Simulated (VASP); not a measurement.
# Light absorbed by a 30 nm SrTiO₃ film: ray optics against interference

A thin film of cubic SrTiO₃ lies on a transparent substrate and is lit from air at normal incidence, somewhat above its computed direct absorption edge. Anyone designing a photoelectrode or a detector needs the share of light the film absorbs, the depth over which it does so, and the coating that would suppress the front reflection. It also matters whether rays suffice for the estimate or whether interference must be counted.

The optical constants are computed, not measured. Starting structures of one or more of the runs came from the Crystallography Open Database.

| quantity | symbol | value | unit | origin |
| --- | --- | --- | --- | --- |
| residual pressure of the cell at this level | p | 0 | GPa | computed [1] |
| k-point mesh of the calculation | k | 10×10×10 | – | setting of the run |
| Lorentzian broadening of the spectrum | η | 0.1 | eV | setting of the run |
| least direct gap | E_g^dir | 2.173 | eV | computed [1] |
| photon energy | E | 2.864 | eV | chosen condition |
| ε₁ at that energy | ε_1 | 9.336 | – | computed [1] |
| ε₂ at that energy | ε_2 | 3.815 | – | computed [1] |
| film thickness | d | 30 | nm | chosen condition |
| refractive index of the substrate | n_s | 1.45 | – | chosen condition |

[1] Computed: VASP 6.6.1, plane waves and PAW, Kohn-Sham DFT, PBE.

Constants: hc = 1239.8 eV nm.

## A student's solution: optical constants and depth

> The wavelength is
>
> λ = hc/E = 1239.8/2.864 = 432.9 nm.
>
> From N = n + iκ = √ε follow n² − κ² = ε₁ and 2nκ = ε₂, and also n² + κ² = |ε|. Hence
>
> |ε| = √(9.336² + 3.815²) = 10.09
>
> n = √((|ε| + ε₁)/2) = √((10.09 + 9.336)/2) = 3.117
>
> κ = ε₂/(2n) = 3.815/(2 × 3.117) = 0.6120.
>
> The wave in the film is exp(2πiNz/λ), so it decays as exp(−2πκz/λ). The absorption coefficient is therefore
>
> α = 2πκ/λ = 2π × 0.6120/432.9 × 10⁷ = 8.88×10⁴ cm⁻¹,
>
> where 10⁷ converts nm⁻¹ to cm⁻¹. The absorption depth 1/α is about 110 nm. With d = 30 nm = 30×10⁻⁷ cm, one pass transmits
>
> τ = exp(−8.88×10⁴ × 30×10⁻⁷) = 0.766,
>
> so the film removes about 0.23 of the light that enters it on each pass.

## Field and intensity

The solution is right as far as κ. The next line takes the decay of the field for the decay of the intensity. Intensity goes as the square of the field, so the exponent doubles:

α = 4πκ/λ

The slip shows in the dimensionless product αλ/κ, which must be 4π and comes out as 2π. The student's 0.766 is the factor by which the amplitude shrinks in one pass.

The corrected working is

α = 4π × 0.6120/432.9 × 10⁷ = 1.78×10⁵ cm⁻¹

τ = exp(−1.78×10⁵ × 30×10⁻⁷) = 0.586.

The absorption depth 1/α is about 56 nm, so the film is roughly half an absorption depth thick.

## Two faces, with intensities added

Continuity of the electric and magnetic fields at a face gives Fresnel's reflectivity, |(N₁ − N₂)/(N₁ + N₂)|². For the front face, against air,

R₁ = ((n − 1)² + κ²)/((n + 1)² + κ²) = 4.856/17.32 = 0.280,

and for the back face, against the substrate,

R₂ = ((n − n_s)² + κ²)/((n + n_s)² + κ²) = 3.153/21.23 = 0.149.

If only the first pass counts, the absorbed share is

A₁ = (1 − R₁)(1 − τ) = (1 − 0.280) × (1 − 0.586) = 0.298.

A fraction R₂τ of the light that entered starts back from the rear face and is absorbed in the same proportion. Each full round trip then multiplies the intensity by R₁R₂τ². Summing the geometric series, with phases ignored, gives

A = (1 − R₁)(1 − τ)(1 + R₂τ)/(1 − R₁R₂τ²)

A = 0.3241/0.9857 = 0.329.

As κ goes to zero, τ goes to one and A vanishes, as it must.

## The quarter-wave coating

A lossless quarter-wave layer of index n_c sends back two waves, one from each of its faces, in opposite phase if n_c lies between the indices of air and crystal. They are equal in size when 1/n_c = n_c/n, which gives n_c = √n for a weakly absorbing crystal:

n_c = √3.117 = 1.77

d_c = λ/(4n_c) = 432.9/(4 × 1.77) = 61.1 nm.

Here κ is not small, so the best real layer departs somewhat from these values. The thinness of the film matters more. The coating is designed for the front face alone, and even with that face dark, about R₂τ² ≈ 0.05 of the light would return from the back and leave through the front. A coating for this particular film has to be designed together with the back reflection.

## The same film, with amplitudes added

The optical thickness of the film, in half wavelengths, is

2nd/λ = 2 × 3.117 × 30/432.9 = 0.432.

A quarter wavelength would be 0.5, so the film is close to that condition. Its index is higher than that of either neighbour, and the reflections from its two faces therefore nearly add.

The exact sum follows the same round trips with complex amplitudes. Let r₁ and r₂ be the Fresnel amplitudes of the two faces and p the factor for one round trip. The series sums to Airy's formula:

r = (r₁ + r₂p)/(1 + r₁r₂p)

The reflectance is R = |r|². With t₁ = 1 + r₁ and t₂ = 1 + r₂, the transmittance into the substrate is

T = n_s|t₁t₂|²|p|/|1 + r₁r₂p|².

The amplitudes below follow from n, κ, d and λ by complex arithmetic. The last row holds R and T, in that order, in place of real and imaginary parts.

amplitudes for the coherent sum: r = (r₁ + r₂p)/(1 + r₁r₂p), with R = ∣r∣², T = n_s∣t₁t₂∣²∣p∣/∣1 + r₁r₂p∣², t₁ = 1 + r₁, t₂ = 1 + r₂ (from n, κ, d and λ above):

| quantity | real part | imaginary part |
| --- | --- | --- |
| r₁ = (1 − N)/(1 + N) | −0.525 | −0.0707 |
| r₂ = (N − n_s)/(N + n_s) | 0.376 | 0.0836 |
| p = exp(4πiNd/λ) | −0.534 | 0.243 |
| R and T of the film | 0.445 | 0.298 |

What is neither reflected nor transmitted is absorbed:

A = 1 − 0.445 − 0.298 = 0.257.

| quantity | this estimate | held against | unit | estimate less reference |
| --- | --- | --- | --- | --- |
| absorbed share, all passes | 0.329 | 0.257 (a) | – | +0.0720 (+28 %) |
| absorbed share, single pass | 0.298 | 0.257 (a) | – | +0.0410 (+16.0 %) |
| front-face reflectivity, against the reflectance of the whole film | 0.280 | 0.445 (a) | – | −0.165 (−37 %) |

(a) Exact coherent solution for the same film (Airy's formula with the complex index).

## Where the ray sum goes wrong

The reference is the exact solution for the same film with the same computed constants. It tests the addition of intensities and says nothing about the constants themselves.

The full ray sum absorbs too much, by 28 %, because it lets too much light in. The film reflects 0.165 more than its front face alone. Light returning once from the back, counted as intensity, explains only (1 − R₁)²R₂τ² ≈ 0.03 of this; the rest is interference. Absorption and transmission each lose roughly half of that remainder.

The single-pass estimate lies closer only because it leaves out the absorption of returning light, an omission that partly offsets the neglect of interference.

The sign of the miss belongs to this thickness. Near 70 nm, a half wavelength in the film, the two reflections would oppose each other and the ray sum should absorb too little. Rays become adequate when the optical thickness exceeds the coherence length of the light, or varies across the film by more than a quarter wavelength. A smooth 30 nm film meets neither condition, even under a lamp.

## What this says of SrTiO₃

The miss is large because the computed crystal combines a high index with moderate absorption. The index makes both faces reflect strongly and brings a mere 30 nm close to a quarter wave, while the absorption leaves the wave from the back strong enough to interfere.

The absorbed share itself should not be carried over to a real film. The photon lies only 0.691 eV above the computed direct edge, and semilocal functionals commonly place the edge of such oxides too low by, roughly, 1 eV or more. Pure SrTiO₃ is in fact colourless, so it cannot absorb violet light of this wavelength with anything like the computed strength. Its gap is indirect, but the phonon-assisted absorption left out here is weak and would hardly show in 30 nm.

For a pure, real film at this wavelength the absorbed share is therefore close to zero by either sum. Interference would still matter for its reflectance. With the true edge further away the index is lower, which weakens the reflection at each face and moves 30 nm further from a quarter wave, but the wave from the back is then no longer damped by absorption. To absorb appreciably, the real film needs ultraviolet light above its own edge, and optical constants taken there.

Measured cost of this study's runs, whether or not they are used above (VASP, PBE, SrTiO3, 5 atoms, cutoff 520 eV), all on 4 MPI ranks of Intel Xeon 6975P-C (Granite Rapids), shared host:

| run | k-mesh | runs | wall time |
| --- | --- | --- | --- |
| cell relaxation | 7×7×7 | 2 | 5.8 to 12 s each |
| SCF and optical response | 10×10×10 | 1 | 25 s |
